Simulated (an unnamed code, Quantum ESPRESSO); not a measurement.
## CaIn (Pm-3m): faulty phonon inputs

Aim: a sound run on CaIn (Pm-3m), then inputs with one fault each.

Program: Quantum ESPRESSO 7.5. Level of theory: DFT PBEsol, scalar-relativistic, plane waves, PseudoDojo norm-conserving pseudopotentials. Results are calculated unless marked as measured.

## 1. The structure

The structure is cubic, space group Pm-3m (No. 221). Conventional cell: a = 3.795 Å, b = 3.795 Å, c = 3.795 Å, α = 90.00°, β = 90.00°, γ = 90.00°. Nearest to Ca lie 8 In at 3.29 Å. Nearest to In lie 8 Ca at 3.29 Å. Farther neighbours are not listed.

## 2. Ground state

Perturbation theory inherits every error of the wavefunctions, so the threshold is set near the limit of the arithmetic. Occupations are smeared.

The input, scf.in:

```
&CONTROL
  calculation = 'scf'
  prefix      = 'x'
  outdir      = './tmp'
  pseudo_dir  = './pseudo'
  tprnfor     = .true.
  tstress     = .true.
/
&SYSTEM
  ibrav       = 1
  celldm(1)   = 7.17190041
  nat         = 2
  ntyp        = 2
  ecutwfc     = 70.0
  occupations = 'smearing'
  smearing    = 'mv'
  degauss     = 0.02
/
&ELECTRONS
  conv_thr         = 1.0d-12
  mixing_beta      = 0.7
  electron_maxstep = 100
/
ATOMIC_SPECIES
 Ca     40.0780  Ca.upf
 In    114.8180  In.upf
ATOMIC_POSITIONS crystal
 Ca     0.000000000   0.000000000   0.000000000
 In     0.500000000   0.500000000   0.500000000
K_POINTS automatic
 8 8 8 0 0 0
```

On the command line:

```console
$ OMP_NUM_THREADS=1 mpirun -n 4 pw.x -nk 4 -in scf.in > scf.out
```

Log:

```text
[banners, grids, parts of the stress and lines that vanish by symmetry left out]
Program PWSCF v.7.5
     bravais-lattice index     =            1
     lattice parameter (alat)  =       7.1719  a.u.
[...]
kinetic-energy cutoff     =      70.0000  Ry
     charge density cutoff     =     280.0000  Ry
     scf convergence threshold =      1.0E-12
[...]
Exchange-correlation= PBESOL
                           (   1   4  10   8   0   0   0)
[...]
48 Sym. Ops., with inversion, found
[...]
number of k points=    35  Marzari-Vanderbilt smearing, width (Ry)=  0.0200
[...]
End of self-consistent calculation
[...]
the Fermi energy is     9.0044 ev
!    total energy              =    -209.95528324 Ry
[...]
convergence has been achieved in  11 iterations
[...]
atom    1 type  1   force =     0.00000000    0.00000000    0.00000000
     atom    2 type  2   force =     0.00000000    0.00000000    0.00000000
     Total force =     0.000000     Total SCF correction =     0.000000
[...]
total   stress  (Ry/bohr**3)                   (kbar)     P=       -0.06
[...]
XML data file, charge density, pseudopotentials, collected wavefunctions

   JOB DONE.
```

The job ended after 11 s (4 MPI ranks of Arm Neoverse V1, shared host).

Read from the output:

| Property | Result |
| --- | --- |
| volume per atom | 27.33 Å³ |
| pressure | -0.006000 GPa |
| gap on the k-mesh | 0 eV |

The cell stands at -0.0060 GPa, close enough for phonons.

## 3. Linear response at Γ

At q = 0 one unit cell holds all displacements; symmetry groups them into irreducible representations that are solved one by one. With smeared occupations no response to a homogeneous field can be asked.

The input, ph.in:

```
phonons
&INPUTPH
  prefix       = 'x'
  outdir       = './tmp'
  fildyn       = 'g.dyn'
  tr2_ph       = 1.0d-18
  alpha_mix(1) = 0.4
  nmix_ph      = 8
/
0.000000000 0.000000000 0.000000000
```

On the command line:

```console
$ OMP_NUM_THREADS=1 mpirun -n 4 ph.x -nk 4 -in ph.in > ph.out
```

Log:

```text
[banners, grids, parts of the stress and lines that vanish by symmetry left out]
[banner, memory and clock lines left out]
Program PHONON v.7.5

     ./tmp/x.save/

     IMPORTANT: XC functional enforced from input :
     Exchange-correlation= PBESOL
                           (   1   4  10   8   0   0   0)
     Any further DFT definition will be discarded
     Please, verify this is what you really want

     G-vector sticks info

     Reading collected, re-writing distributed wavefunctions in ./tmp/

     Number and degeneracy of irreps per q-point
       N         xq(1)         xq(2)         xq(3)   N irreps
       1   0.000000000   0.000000000   0.000000000       2
        3   3

     Calculation of q =    0.0000000   0.0000000   0.0000000

     phonons

     bravais-lattice index     =            1
     lattice parameter (alat)  =       7.1719  a.u.
     unit-cell volume          =     368.8950 (a.u.)^3
     number of atoms/cell      =            2
     number of atomic types    =            2
     kinetic-energy cut-off    =      70.0000  Ry
     charge density cut-off    =     280.0000  Ry
     convergence threshold     =      1.0E-18
     beta                      =       0.4000
     number of iterations used =            8
     Exchange-correlation= PBESOL
                           (   1   4  10   8   0   0   0)

     celldm(1)=    7.17190  celldm(2)=    0.00000  celldm(3)=    0.00000
     celldm(4)=    0.00000  celldm(5)=    0.00000  celldm(6)=    0.00000

     crystal axes: (cart. coord. in units of alat)
               a(1) = (  1.0000  0.0000  0.0000 )
               a(2) = (  0.0000  1.0000  0.0000 )
               a(3) = (  0.0000  0.0000  1.0000 )

     reciprocal axes: (cart. coord. in units 2 pi/alat)
               b(1) = (  1.0000  0.0000  0.0000 )
               b(2) = (  0.0000  1.0000  0.0000 )
               b(3) = (  0.0000  0.0000  1.0000 )

     Atoms inside the unit cell:

     Cartesian axes

     site n.  atom      mass           positions (alat units)
        1  Ca     40.0780   tau(    1) = (    0.00000    0.00000    0.00000  )
        2  In    114.8180   tau(    2) = (    0.50000    0.50000    0.50000  )

     Computing dynamical matrix for
                    q = (   0.0000000   0.0000000   0.0000000 )

     49 Sym.Ops. (with q -> -q+G )

     G cutoff =  364.8101  (  29039 G-vectors)     FFT grid: ( 40, 40, 40)

     number of k points=    35  Marzari-Vanderbilt smearing, width (Ry)=  0.0200
                       cart. coord. in units 2pi/alat
        k(    1) = (   0.0000000   0.0000000   0.0000000), wk =   0.0039062
        k(    2) = (   0.0000000   0.0000000   0.1250000), wk =   0.0234375
        k(    3) = (   0.0000000   0.0000000   0.2500000), wk =   0.0234375
        [... further k-points left out ...]

     PseudoPot. # 1 for Ca read from file:
     ./pseudo/Ca.upf
     Pseudo is Norm-conserving + core correction, Zval = 10.0
     Using radial grid of 1746 points,  6 beta functions with:
                l(1) =   0
                l(2) =   0
                l(3) =   1
                l(4) =   1
                l(5) =   2
                l(6) =   2

     PseudoPot. # 2 for In read from file:
     ./pseudo/In.upf
     Pseudo is Norm-conserving + core correction, Zval = 13.0
     Using radial grid of 1940 points,  6 beta functions with:
                l(1) =   0
                l(2) =   0
                l(3) =   1
                l(4) =   1
                l(5) =   2
                l(6) =   2

     Mode symmetry, O_h (m-3m)  point group:

     Atomic displacements:
     There are    2 irreducible representations

     Representation     1      3 modes -  To be done

     Representation     2      3 modes -  To be done

     Alpha used in Ewald sum =   2.7000

     Representation #   1 modes #   1   2   3

     Self-consistent Calculation
      thresh= 1.000E-02 alpha_mix =  0.400 |ddv_scf|^2 =  3.269E-06
      thresh= 1.808E-04 alpha_mix =  0.400 |ddv_scf|^2 =  1.177E-08
      thresh= 1.085E-05 alpha_mix =  0.400 |ddv_scf|^2 =  2.216E-09
      thresh= 4.707E-06 alpha_mix =  0.400 |ddv_scf|^2 =  1.817E-10
      thresh= 1.348E-06 alpha_mix =  0.400 |ddv_scf|^2 =  4.756E-12
      thresh= 2.181E-07 alpha_mix =  0.400 |ddv_scf|^2 =  1.280E-13
      thresh= 3.577E-08 alpha_mix =  0.400 |ddv_scf|^2 =  1.529E-14
      thresh= 1.237E-08 alpha_mix =  0.400 |ddv_scf|^2 =  2.602E-16
      thresh= 1.613E-09 alpha_mix =  0.400 |ddv_scf|^2 =  6.466E-19

     End of self-consistent calculation

     Convergence has been achieved

     Representation #   2 modes #   4   5   6

     Self-consistent Calculation
      thresh= 1.000E-02 alpha_mix =  0.400 |ddv_scf|^2 =  1.312E-06
      thresh= 1.145E-04 alpha_mix =  0.400 |ddv_scf|^2 =  3.838E-08
      thresh= 1.959E-05 alpha_mix =  0.400 |ddv_scf|^2 =  2.301E-09
      thresh= 4.796E-06 alpha_mix =  0.400 |ddv_scf|^2 =  2.766E-10
      thresh= 1.663E-06 alpha_mix =  0.400 |ddv_scf|^2 =  4.122E-12
      thresh= 2.030E-07 alpha_mix =  0.400 |ddv_scf|^2 =  6.443E-14
      thresh= 2.538E-08 alpha_mix =  0.400 |ddv_scf|^2 =  1.106E-14
      thresh= 1.051E-08 alpha_mix =  0.400 |ddv_scf|^2 =  8.199E-17
      thresh= 9.055E-10 alpha_mix =  0.400 |ddv_scf|^2 =  4.781E-19

     End of self-consistent calculation

     Convergence has been achieved

     Number of q in the star =    1
     List of q in the star:
          1   0.000000000   0.000000000   0.000000000

     Diagonalizing the dynamical matrix

     q = (    0.000000000   0.000000000   0.000000000 )

 **************************************************************************
     freq (    1) =      -0.453136 [THz] =     -15.114995 [cm-1]
     freq (    2) =      -0.453136 [THz] =     -15.114995 [cm-1]
     freq (    3) =      -0.453136 [THz] =     -15.114995 [cm-1]
     freq (    4) =       4.677782 [THz] =     156.034021 [cm-1]
     freq (    5) =       4.677782 [THz] =     156.034021 [cm-1]
     freq (    6) =       4.677782 [THz] =     156.034021 [cm-1]
 **************************************************************************

     Mode symmetry, O_h (m-3m)  point group:

     freq (   1-   3) =        -15.1  [cm-1]   --> T_1u G_15  G_4- I
     freq (   4-   6) =        156.0  [cm-1]   --> T_1u G_15  G_4- I
```

It took 2.1 min on 4 MPI ranks; 8.3 min of CPU time.

This step gave:

| Item | Value |
| --- | --- |
| largest acoustic frequency at the zone centre before the sum rule | -15.11 cm⁻¹ |
| highest optical zone-centre mode (no LO-TO term) | 156.0 cm⁻¹ |
| lowest optical zone-centre mode | 156.0 cm⁻¹ |

The acoustic modes at Γ come out as far as 15.1 cm⁻¹ from zero, where they should vanish, a sizeable error of basis and grid or of the response kernel of this functional.

## 4. Self-consistent run for the response: a smearing far too narrow for the mesh

A fault is put into the input on purpose.

Changes to scf.in since step 2:

```diff
@@ -16,8 +16,8 @@
   smearing    = 'mv'
-  degauss     = 0.02
+  degauss     = 5.0d-04
 /
 &ELECTRONS
-  conv_thr         = 1.0d-12
+  conv_thr         = 1.0d-10
   mixing_beta      = 0.7
-  electron_maxstep = 100
+  electron_maxstep = 60
 /
```

On the command line:

```console
$ OMP_NUM_THREADS=1 mpirun -n 4 pw.x -nk 4 -in scf.in > scf.out
```

Log:

```text
[banners, grids, parts of the stress and lines that vanish by symmetry left out]
[banner, memory and clock lines left out]
Program PWSCF v.7.5

[...]
kinetic-energy cutoff     =      70.0000  Ry
     charge density cutoff     =     280.0000  Ry
     scf convergence threshold =      1.0E-10
[...]
Exchange-correlation= PBESOL
                           (   1   4  10   8   0   0   0)
[...]
48 Sym. Ops., with inversion, found
[...]
number of k points=    35  Marzari-Vanderbilt smearing, width (Ry)=  0.0005
[...]
End of self-consistent calculation
[...]
the Fermi energy is     8.9944 ev
!    total energy              =    -209.95486975 Ry
[...]
convergence has been achieved in   9 iterations
[...]
atom    1 type  1   force =     0.00000000    0.00000000    0.00000000
     atom    2 type  2   force =     0.00000000    0.00000000    0.00000000
     Total force =     0.000000     Total SCF correction =     0.000000
[...]
total   stress  (Ry/bohr**3)                   (kbar)     P=       -0.77
[...]
XML data file, charge density, pseudopotentials, collected wavefunctions
```

It took 9.3 s on 4 MPI ranks.

The run ended normally, but on settings that are not sound.

The fault: a smearing far too narrow for the mesh; the pressure is -0.077 GPa against -0.006000 GPa in the sound run.

With so few points the Fermi surface is sampled by chance; width and mesh have to be chosen together.

## 5. Zone-centre response: a smearing far too narrow for the mesh

The response is run on the faulty ground state of the step before.

It starts from a fresh copy of the ground state of step 4.

The input, ph.in:

```
phonons
&INPUTPH
  prefix       = 'x'
  outdir       = './tmp'
  fildyn       = 'b.dyn'
  tr2_ph       = 1.0d-18
  alpha_mix(1) = 0.4
  nmix_ph      = 8
  niter_ph     = 50
/
0.000000000 0.000000000 0.000000000
```

On the command line:

```console
$ OMP_NUM_THREADS=1 mpirun -n 4 ph.x -nk 4 -in ph.in > ph.out
```

Log:

```text
[banners, grids, parts of the stress and lines that vanish by symmetry left out]
[banner, memory and clock lines left out]
Program PHONON v.7.5

     ./tmp/x.save/

     IMPORTANT: XC functional enforced from input :
     Exchange-correlation= PBESOL
                           (   1   4  10   8   0   0   0)
     Any further DFT definition will be discarded
     Please, verify this is what you really want

     G-vector sticks info

     Reading collected, re-writing distributed wavefunctions in ./tmp/

     Number and degeneracy of irreps per q-point
       N         xq(1)         xq(2)         xq(3)   N irreps
       1   0.000000000   0.000000000   0.000000000       2
        3   3

     Calculation of q =    0.0000000   0.0000000   0.0000000

     phonons

     bravais-lattice index     =            1
     lattice parameter (alat)  =       7.1719  a.u.
     unit-cell volume          =     368.8950 (a.u.)^3
     number of atoms/cell      =            2
     number of atomic types    =            2
     kinetic-energy cut-off    =      70.0000  Ry
     charge density cut-off    =     280.0000  Ry
     convergence threshold     =      1.0E-18
     beta                      =       0.4000
     number of iterations used =            8
     Exchange-correlation= PBESOL
                           (   1   4  10   8   0   0   0)

     celldm(1)=    7.17190  celldm(2)=    0.00000  celldm(3)=    0.00000
     celldm(4)=    0.00000  celldm(5)=    0.00000  celldm(6)=    0.00000

     crystal axes: (cart. coord. in units of alat)
               a(1) = (  1.0000  0.0000  0.0000 )
               a(2) = (  0.0000  1.0000  0.0000 )
               a(3) = (  0.0000  0.0000  1.0000 )

     reciprocal axes: (cart. coord. in units 2 pi/alat)
               b(1) = (  1.0000  0.0000  0.0000 )
               b(2) = (  0.0000  1.0000  0.0000 )
               b(3) = (  0.0000  0.0000  1.0000 )

     Atoms inside the unit cell:

     Cartesian axes

     site n.  atom      mass           positions (alat units)
        1  Ca     40.0780   tau(    1) = (    0.00000    0.00000    0.00000  )
        2  In    114.8180   tau(    2) = (    0.50000    0.50000    0.50000  )

     Computing dynamical matrix for
                    q = (   0.0000000   0.0000000   0.0000000 )

     49 Sym.Ops. (with q -> -q+G )

     G cutoff =  364.8101  (  29039 G-vectors)     FFT grid: ( 40, 40, 40)

     number of k points=    35  Marzari-Vanderbilt smearing, width (Ry)=  0.0005
                       cart. coord. in units 2pi/alat
        k(    1) = (   0.0000000   0.0000000   0.0000000), wk =   0.0039062
        k(    2) = (   0.0000000   0.0000000   0.1250000), wk =   0.0234375
        k(    3) = (   0.0000000   0.0000000   0.2500000), wk =   0.0234375
        [... further k-points left out ...]

     PseudoPot. # 1 for Ca read from file:
     ./pseudo/Ca.upf
     Pseudo is Norm-conserving + core correction, Zval = 10.0
     Using radial grid of 1746 points,  6 beta functions with:
                l(1) =   0
                l(2) =   0
                l(3) =   1
                l(4) =   1
                l(5) =   2
                l(6) =   2

     PseudoPot. # 2 for In read from file:
     ./pseudo/In.upf
     Pseudo is Norm-conserving + core correction, Zval = 13.0
     Using radial grid of 1940 points,  6 beta functions with:
                l(1) =   0
                l(2) =   0
                l(3) =   1
                l(4) =   1
                l(5) =   2
                l(6) =   2

     Mode symmetry, O_h (m-3m)  point group:

     Atomic displacements:
     There are    2 irreducible representations

     Representation     1      3 modes -  To be done

     Representation     2      3 modes -  To be done

     Alpha used in Ewald sum =   2.7000

     Representation #   1 modes #   1   2   3

     Self-consistent Calculation
      thresh= 1.000E-02 alpha_mix =  0.400 |ddv_scf|^2 =  3.272E-06
      thresh= 1.809E-04 alpha_mix =  0.400 |ddv_scf|^2 =  1.172E-08
      thresh= 1.083E-05 alpha_mix =  0.400 |ddv_scf|^2 =  2.215E-09
      thresh= 4.707E-06 alpha_mix =  0.400 |ddv_scf|^2 =  1.814E-10
      thresh= 1.347E-06 alpha_mix =  0.400 |ddv_scf|^2 =  4.756E-12
      thresh= 2.181E-07 alpha_mix =  0.400 |ddv_scf|^2 =  1.283E-13
      thresh= 3.581E-08 alpha_mix =  0.400 |ddv_scf|^2 =  1.519E-14
      thresh= 1.233E-08 alpha_mix =  0.400 |ddv_scf|^2 =  2.609E-16
      thresh= 1.615E-09 alpha_mix =  0.400 |ddv_scf|^2 =  6.486E-19

     End of self-consistent calculation

     Convergence has been achieved

     Representation #   2 modes #   4   5   6

     Self-consistent Calculation
      thresh= 1.000E-02 alpha_mix =  0.400 |ddv_scf|^2 =  1.311E-06
      thresh= 1.145E-04 alpha_mix =  0.400 |ddv_scf|^2 =  3.847E-08
      thresh= 1.961E-05 alpha_mix =  0.400 |ddv_scf|^2 =  2.299E-09
      thresh= 4.795E-06 alpha_mix =  0.400 |ddv_scf|^2 =  2.771E-10
      thresh= 1.665E-06 alpha_mix =  0.400 |ddv_scf|^2 =  4.111E-12
      thresh= 2.027E-07 alpha_mix =  0.400 |ddv_scf|^2 =  6.437E-14
      thresh= 2.537E-08 alpha_mix =  0.400 |ddv_scf|^2 =  1.105E-14
      thresh= 1.051E-08 alpha_mix =  0.400 |ddv_scf|^2 =  8.216E-17
      thresh= 9.064E-10 alpha_mix =  0.400 |ddv_scf|^2 =  4.783E-19

     End of self-consistent calculation

     Convergence has been achieved

     Number of q in the star =    1
     List of q in the star:
          1   0.000000000   0.000000000   0.000000000

     Diagonalizing the dynamical matrix

     q = (    0.000000000   0.000000000   0.000000000 )

 **************************************************************************
     freq (    1) =      -0.438871 [THz] =     -14.639156 [cm-1]
     freq (    2) =      -0.438871 [THz] =     -14.639156 [cm-1]
     freq (    3) =      -0.438871 [THz] =     -14.639156 [cm-1]
     freq (    4) =       4.668129 [THz] =     155.712011 [cm-1]
     freq (    5) =       4.668129 [THz] =     155.712011 [cm-1]
     freq (    6) =       4.668129 [THz] =     155.712011 [cm-1]
 **************************************************************************

     Mode symmetry, O_h (m-3m)  point group:

     freq (   1-   3) =        -14.6  [cm-1]   --> T_1u G_15  G_4- I
     freq (   4-   6) =        155.7  [cm-1]   --> T_1u G_15  G_4- I
```

Run time: 2.1 min. Hardware: 4 MPI ranks.

The run ended normally, but on settings that are not sound.

The fault: a smearing far too narrow for the mesh; here no optical mode moves by more than 0.4 cm⁻¹.

## 6. What came out

```json
{
 "A smearing far too narrow for the mesh (pw.x)": "ran to the end; the pressure is -0.077 GPa against -0.006000 GPa in the sound run",
 "A smearing far too narrow for the mesh (ph.x)": "ran to the end; here no optical mode moves by more than 0.4 cm⁻¹"
}
```

What this shows: For this crystal a smearing far too narrow for the mesh did no harm to the frequencies.

[Host names and launcher messages were left out of these logs when they were recorded.]

[Logs are printed without paths, hosts, clocks, repeated set-up lines and the standing remarks that a program may print on its own settings, such as how far it seeks lower states.]

[Hosts, paths, dates, database ids (printed as entryN), source tags and the programs' standing remarks are cut or masked in the printed files.]
